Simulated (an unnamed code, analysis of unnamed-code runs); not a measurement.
# Can an added hole hop between Br atoms in LaBr3 (P6_3/m)?, part 3 of 3

Question: does an added hole stay on the Br atom where it is started in LaBr3 (P6_3/m), and if so, how high is the barrier for a hop to another Br site nearby? Model: a cell of 72 host atoms.

unnamed code; plane-wave PAW DFT, PBEsol+U; relaxation of all atoms of a supercell at fixed charge in a uniform background; PAW set soft_1.

So far. Step 3 (The hole on the first site): The largest changes of the moments are 0.81 μB on Br47, 0.02 μB on Br42 and 0.02 μB on Br18. The largest part sits on the chosen site. Step 4 (The hole on the second site): The largest changes of the moments are 0.81 μB on Br71, 0.02 μB on Br42 and 0.02 μB on Br66. The largest part sits on the chosen site.

### Step 5. Points on the line between the two structures

Level of this step: plane-wave PAW DFT, PBEsol+U; single point of a supercell at fixed charge in a uniform background; PAW set soft_1 (unnamed code).

All atoms move on the straight line between the two relaxed structures, 13.06 amu^1/2 Å long in mass-weighted terms. Each point starts from the state of the point before, once from either end, so that both localised states can be followed; the midpoint is also started with the carrier shared.

Input file A.x0500/input.yaml:

```yaml
crystal:
  lattice:
    - [11.88624184, 6.86252498, 0.0]
    - [-11.88624189, 6.8625249, 0.0]
    - [0.0, 0.0, 13.35366085]
  atoms:
    - { symbol: La, position: [-0.000245, 0.335636, 0.249456] }
    - { symbol: La, position: [0.334008, 0.000329, 0.250102] }
[... 24 atom lines left out ...]
    - { symbol: La, position: [0.67243, 0.67638, 0.583631] }
[... 4 atom lines left out ...]
    - { symbol: Br, position: [0.433461, 0.260277, 0.583633] }
[... 9 atom lines left out ...]
    - { symbol: Br, position: [0.823846, 0.563336, 0.583633] }
[... 1 atom line left out ...]
    - { symbol: Br, position: [0.412705, 0.503699, 0.583633] }
[... 2 atom lines left out ...]
    - { symbol: Br, position: [0.609387, 0.481614, 0.418266], spin: 1.0 }
[... 23 atom lines left out ...]
    - { symbol: Br, position: [0.609385, 0.481613, 0.749] }
    - { symbol: Br, position: [0.928191, 0.158169, 0.75177] }
total_charge: 1
basis:
  ecutwfc: 420
  xc_grid: 2
hamiltonian:
  xc: pbesol
  hubbard:
    sites: [{ species: Br, l: p, u_eff: 6.0 }]
    projectors: ortho-atomic
  pseudopotentials: { kind: paw, paw: { folder: soft_1 }, xc_functional: pbe }
kpoints:
  mp_grid: { grid: [1, 1, 1] }
magnetization:
  spin_polarized: true
  initial_magnetization: 1
  spin_locking: { lock_magnetization: hard }
scf:
  occupations: { method: fermi_dirac, width: 0.01 }
  max_iter: 120
  lower_state_search: "off"
output:
  forces: true
  eigenvalues: true
  eigenstates: { localisation: true }
  write_density: true
  write_potential: true
  volumetric_format: npy
checkpoint:
  read: "../A.x0375.run"
  write: "../A.x0500.run"
  compress: false
  write_wavefunctions: true
  write_every: 100000
```

Command:

```bash
dft run input.yaml --threads 4 --pin off --max-ram 17899MiB --backend cpu --events-out ev --progress --plain --runs-dir out
```

Numbers of over 12 decimals in the logs are rounded to 6 here.

What it wrote:

```text
[...]
Warning: checkpoint.read: the run can stay near the saved state's solution: 72 site(s) moved relative to the saved geometry (max |Δs| = 4.464e-3 fractional); [...]
[...]
Crystal: 72 atoms, lattice volume = 2178.506 Å³
Basis set: ecut = 420 eV, 42501 PW (Γ), exchange–correlation on 192×192×180 points (8 copies of the dense FFT grid, shifted against one another)
Bands: 360, of which v1, the nominal top of the filled ones, is band 288 counted from 1 (287 counted from 0)
Symmetry: 1 space group operations
[...]
k-points: 1
[...]
Starting moments: Σ|m| = 1 μB on 1 of 72 sites; this step starts from the density that it was given
[...]
SCF iter  16: F=-258735.548335 eV  HF=-258735.548335 eV  |F-HF|=2.18e-9  |Δ(HF+E_count)|=   1.95e-7  Δρ=7.90e-8 (↑7.75e-8 ↓7.90e-8)  dr2=1.46e-9  dr2_m=7.02e-12  M=1.000 μB ∫|m|=1.098 μB  ethr=1.09e-12  ⟨swp⟩=6.5  Hψ=5345  notcnv=0
SCF 1 converged in 16 iterations: F = -258735.548335 eV  dr2 = 1.46e-9
[...]
SCF converged after 16 iterations
Stability checked in part: among states of this total moment the steps that led to this state did not find it unstable. No probe was made; neither looks for a lower state of another moment (fixed_total_moment; see scf.lower_state_search)
Magnetization: 1.0000 μB (288.0000 up, 287.0000 down)
Absolute magnetization: 1.0836 μB (∫|ρ↑−ρ↓|, with the PAW one-centre terms)
[...]
Per-site moments (μB) at R_I (Å): [(-3.338207611183932e-5, 1.265062), (-3.8718916668024484e-5, 1.267156), (-0.00275518, 1.257171), [... 69 left out ...]
Free energy (F): -258735.548335 eV
[...]
Internal energy: -258735.548335 eV  (E = F + TS)
E sigma→0 (E₀):  -258735.548335 eV
Fermi energy:    3.765606 (↑ 4.568888, ↓ 3.762093) eV
[...]
--- Forces (eV/Å), atoms counted from 1 ---
  atom   1  La    -0.01318829    -0.02985564    -0.05175382
  atom   2  La     0.03337880    -0.05671343    -0.04946277
  [... 24 atoms left out ...]
  atom  27  La     0.19306316     0.03414603     1.07967936
  [... 1 atom left out ...]
  atom  29  La    -0.11501128    -0.64132479     0.12699222
  [... 2 atoms left out ...]
  atom  32  Br     0.02275930    -0.05011718    -0.18720530
  [... 5 atoms left out ...]
  atom  38  Br     0.14307700    -0.12752398    -0.04510618
  [... 3 atoms left out ...]
  atom  42  Br    -0.00650693    -0.01476933    -0.34762406
  [... 1 atom left out ...]
  atom  44  Br    -0.05021788     0.05352597    -0.40717291
  [... 2 atoms left out ...]
  atom  47  Br     0.24796869     0.03096232     0.02644821
  [... 5 atoms left out ...]
  atom  53  La     0.39120073     0.60691990     0.19281524
  [... 8 atoms left out ...]
  atom  62  Br    -0.05875476     0.02859369    -0.06090564
  [... 8 atoms left out ...]
  atom  71  Br    -0.79484461     0.07091652    -0.09069893
  [... 1 atom left out ...]
  max |Σ_I F_I| component: 1.46e-5 eV/Å
--- Band table (eV) ---
[...]
Occupation matrices written to <dir>
```

Run time: 2.2 min. Hardware: 4 threads of Arm Neoverse V2, shared host; peak memory 4.4 GiB; 8.7 min of CPU time.

Reading the cycles: dr2 is the Hartree energy of the density residual (eV), the measure of convergence; HF is the Harris–Foulkes estimate of the energy, which meets the free energy F at convergence.

From eigenstates.tsv, first k-point; energies on the run's zero. The participation number counts the atoms that a state is spread over, of 72; bands count from 0.

```
spin  band  energy (eV)  occupation  participation  largest share on  share
down   281        2.645        1.00           41.9              Br61   0.05
down   282        2.666        1.00           27.7              Br71   0.12
down   283        2.705        1.00           37.3              Br71   0.07
down   284        2.802        1.00           11.7              Br71   0.26
down   285        2.898        1.00            5.1              Br71   0.42
down   286        2.972        1.00            4.5              Br71   0.45
down   287        4.553        0.00            1.7              Br47   0.75
down   288        6.167        0.00            1.4               La3   0.84
down   289        6.206        0.00            1.5               La3   0.80
down   290        6.221        0.00            2.1              La29   0.62
down   291        6.224        0.00            1.2               La3   0.89
  up   282        2.642        1.00           40.9              Br61   0.05
  up   283        2.666        1.00           27.2              Br71   0.12
  up   284        2.705        1.00           37.2              Br71   0.07
  up   285        2.800        1.00           11.7              Br71   0.26
  up   286        2.896        1.00            5.1              Br71   0.41
  up   287        2.972        1.00            4.6              Br71   0.45
  up   288        6.167        0.00            1.4               La3   0.84
  up   289        6.196        0.00            1.3               La3   0.88
  up   290        6.219        0.00            2.0              La29   0.66
  up   291        6.224        0.00            1.3               La3   0.88
  up   292        6.233        0.00            2.1               La3   0.58
```

Under PBEsol+U (6 eV) at the zone centre alone, the highest filled state is spin up, spread over 5 of 72 atoms, and the lowest empty one, 1.58 eV above it, is spin down, spread over 2 of 72 atoms.

The largest moments in the atoms' spheres: Br47 0.79, Br44 0.02, Br42 0.02, Br20 0.02, Br18 0.02, Br38 0.00 μB.

Spin density in the ab plane at fractional z = 0.583, through the centre, with atoms of La and Br within 0.45 Å of it.

Values in units of 1e-3 e/Å³, 13 rows by 16 columns, each cell a mean:
```
 0.0  0.0  0.0  0.0  0.0  0.0  0.0  0.0  0.0  0.0  0.0  0.0  0.0  0.0  0.0  0.0
 0.0  0.0  0.1  0.0  0.0  0.0  0.0  0.0  0.0  0.0  0.0  0.0  0.0  0.0  0.0  0.0
 0.1  0.0  0.0  0.0  0.0  0.0  0.0  0.0  0.0  0.0  0.0  0.0  0.0  0.0  0.0  0.0
 0.0  0.0  0.0  0.0  0.0  0.0  0.0  0.0  0.0 -0.1 -0.3 -0.4 -0.2  0.0  0.0  0.0
 0.0  0.1  0.1  0.1  0.0  0.0  0.0  0.0  0.0 -0.3 -0.5 -0.4  0.1  0.1  1.0  0.4
 0.1  0.1  0.1  0.0  0.0  0.6  1.1  1.4  0.8 -0.3 -0.2  0.2  4.5  0.3  2.1  0.2
 0.0  0.0  0.0  0.0  0.3  3.2  1.6  5.2  0.3 -0.3 -0.2  0.8  2.8  0.1  0.1  0.0
 0.0  0.0  0.0  0.0  0.2  0.3  0.8  0.4 -0.1 -0.1  0.0  0.0  0.0  0.0  0.0  0.0
 0.0  0.0  0.0  0.0  0.0  0.0  0.1  0.2  0.2  0.0  0.0  0.0  0.0  0.0  0.0  0.0
 0.0  0.0  0.0  0.1  0.0  0.0  0.1  0.1  0.1  0.0  0.0  0.0  0.0  0.0  0.0  0.0
 0.0  0.0  0.0  0.0  0.0  0.1  0.2  0.0  0.0  0.0  0.0  0.0  0.0  0.0  0.0  0.0
 0.0  0.0  0.0  0.0  0.0  0.0  0.0  0.0  0.0  0.0  0.0  0.0  0.0  0.0  0.0  0.0
 0.0  0.0  0.0  0.0  0.0  0.0  0.0  0.0  0.0  0.0  0.0  0.0  0.0  0.0  0.0  0.0
```
Columns run along a (13.7 Å), rows up along b (13.7 Å). Atoms in or near the plane, at fractional coordinates: La at (0.00, 0.33), La at (0.33, 0.00), La at (0.67, 0.68), Br at (0.11, 0.60), Br at (0.43, 0.26), Br at (0.78, 0.93), Br at (0.15, 0.22), Br at (0.49, 0.89), Br at (0.82, 0.56), Br at (0.07, 0.84), Br at (0.41, 0.50), Br at (0.74, 0.18).

Electrostatic potential energy in the ab plane at fractional z = 0.583, through the centre, with atoms of La and Br within 0.45 Å of it. With pseudopotentials it is smooth inside the atoms' cores, unlike the true potential.

Values in eV, 13 rows by 16 columns, each cell a mean:
```
 12   8   7   2 -27 -24  -5  -5 -21   4   9  -5 -46 -20  11  12
-10 -41  -6   5   1   4   2 -44 -31   7   9 -11 -22   6  12  11
-27 -23   7  10  10  11   8   1   9  10   7   1   4   9  11   8
  7   9   9  11  12  12  12  12  10   3 -20 -29  -6   8  10   9
  7 -16 -26   8  12  12  12  11   7 -14 -28 -21   2  -4   2   8
 -3 -45 -17  11  12  11  -7 -14   5  -1  -4   4 -23 -51  -6   9
  5   3   9  11  11  -5 -51 -21   8   9  10   8 -10  -4  10  10
-17  -6   7  10  10   3  -2   9  11  11  12  12  12  11   9  -2
-27  -7   7   8   9   8   4  -9   6  12  12  12  12   9  -2 -26
 -8  -2 -33 -14   8   6 -38 -43   5  12  12   6  -5   5  -5 -22
  8 -21 -37   1  10   5 -12   2  11  12   4 -42 -37   6   7   7
 11   8   9  11   8   0  -2   5  10  11   3 -14   4  10  11  11
 12  12  11   7 -12 -25 -25   4   9  10   9   8   5   4  11  12
```
Columns run along a (13.7 Å; values clipped at the 3rd and 97th percentile), rows up along b (13.7 Å). Atoms in or near the plane, at fractional coordinates: La at (0.00, 0.33), La at (0.33, 0.00), La at (0.67, 0.68), Br at (0.11, 0.60), Br at (0.43, 0.26), Br at (0.78, 0.93), Br at (0.15, 0.22), Br at (0.49, 0.89), Br at (0.82, 0.56), Br at (0.07, 0.84), Br at (0.41, 0.50), Br at (0.74, 0.18).

Valence density in the ab plane at fractional z = 0.583, through the centre, with atoms of La and Br within 0.45 Å of it. It is the smooth field of the valence electrons, not physical close to the nuclei.

Values in e/Å³, 13 rows by 16 columns, each cell a mean:
```
0.0 0.2 0.2 0.2 1.2 1.3 0.4 0.6 0.8 0.4 0.1 0.6 0.6 0.9 0.1 0.0
0.6 0.8 0.7 0.1 0.2 0.1 0.4 0.8 0.7 0.2 0.1 0.8 0.8 0.3 0.0 0.1
0.9 0.7 0.2 0.0 0.0 0.0 0.3 0.5 0.2 0.0 0.1 0.3 0.2 0.0 0.0 0.2
0.2 0.1 0.1 0.1 0.0 0.0 0.0 0.0 0.0 0.1 1.0 1.4 0.4 0.0 0.1 0.1
0.2 0.7 0.9 0.3 0.0 0.0 0.0 0.1 0.1 0.7 1.6 1.1 0.3 0.6 0.5 0.1
0.6 0.8 0.7 0.1 0.0 0.1 0.6 0.8 0.3 0.2 0.3 0.2 0.8 0.6 0.6 0.1
0.3 0.4 0.1 0.0 0.0 0.6 0.6 0.8 0.1 0.0 0.0 0.2 0.7 0.5 0.1 0.1
0.8 0.4 0.0 0.0 0.1 0.4 0.5 0.2 0.1 0.0 0.0 0.0 0.1 0.0 0.0 0.3
1.6 0.5 0.1 0.2 0.1 0.1 0.3 0.7 0.3 0.0 0.0 0.0 0.0 0.0 0.3 1.5
0.5 0.5 0.8 0.8 0.1 0.3 0.8 0.8 0.3 0.0 0.0 0.3 0.6 0.3 0.4 1.0
0.2 0.9 0.7 0.4 0.1 0.3 0.8 0.4 0.0 0.0 0.4 0.7 0.9 0.3 0.1 0.0
0.1 0.2 0.2 0.0 0.0 0.2 0.3 0.1 0.0 0.1 0.4 0.8 0.3 0.1 0.0 0.0
0.0 0.0 0.0 0.0 0.6 1.6 1.1 0.1 0.1 0.1 0.1 0.1 0.3 0.4 0.1 0.0
```
Columns run along a (13.7 Å), rows up along b (13.7 Å). Atoms in or near the plane, at fractional coordinates: La at (0.00, 0.33), La at (0.33, 0.00), La at (0.67, 0.68), Br at (0.11, 0.60), Br at (0.43, 0.26), Br at (0.78, 0.93), Br at (0.15, 0.22), Br at (0.49, 0.89), Br at (0.82, 0.56), Br at (0.07, 0.84), Br at (0.41, 0.50), Br at (0.74, 0.18).

Free energies from the first end:

```
started from  fraction  energy (eV)  moment change on Br47 (μB)  on Br71 (μB)
  first site         0        0.000                        0.81          0.00
  first site     0.125        0.033                        0.82          0.00
  first site      0.25        0.129                        0.81          0.00
  first site     0.375        0.280                        0.81          0.00
  first site       0.5        0.482                        0.79          0.00
  first site     0.625        0.731                        0.78          0.00
 second site     0.875        0.033                        0.00          0.82
 second site      0.75        0.129                        0.00          0.81
 second site     0.625        0.280                        0.00          0.81
 second site       0.5        0.482                        0.00          0.79
 second site     0.375        0.731                        0.00          0.78
      shared       0.5        0.870                        0.36          0.36
 second site         1        0.000                        0.00          0.81
```

### Step 6. What came out

```json
{
  "barrier forward": "0.48 eV",
  "barrier backward": "0.48 eV",
  "distance of the two sites without the carrier": "4.45 Å",
  "carrier at the midpoint": "on one site"
}
```

On this line the hole must cross 0.48 eV to hop 4.45 Å; both ends have the same energy within 0.005 eV. At the midpoint the lowest state found keeps the carrier on one site, so the two localised curves cross in a cusp. This suggests weak coupling and a hop slower than the barrier alone implies, though U itself penalises the shared state. With an assumed attempt frequency of 1e13 per second the rate at 300 K would be 8e+04 per second for this barrier, if every crossing succeeded. A straight line need not be the lowest path, so the true barrier at this U can be lower, or higher if the ends can still break their symmetry. A shorter hop, 3.54 Å to Br32, was not computed. No run compares the localised hole with one spread in the band, so its binding is unknown and the barrier may exceed it. Holes in halides commonly bind two halogen atoms into a pair. A U on single atoms favours the one-atom state followed here, and no pair was tried, so these numbers may not belong to the actual polaron. The program's search for lower electronic states was switched off in all runs, so that each state is followed; none is shown to be the lowest at its structure. No image-charge correction is applied; it nearly cancels along the line while the charge stays localised. Limits: sampling at the zone centre alone can move energies of charged and open-shell states by tenths of an eV or more in cells of this size; gap and trapping depend on the U chosen (Br p 6.0 eV); spin–orbit coupling, which can matter with heavy atoms, is left out.

[Logs are printed without paths, hosts, clocks, repeated set-up lines and the standing remarks that a program may print on its own settings, such as how far it seeks lower states.]

[Hosts, paths, dates, database ids (printed as entryN), source tags and the programs' standing remarks are cut or masked in the printed files.]
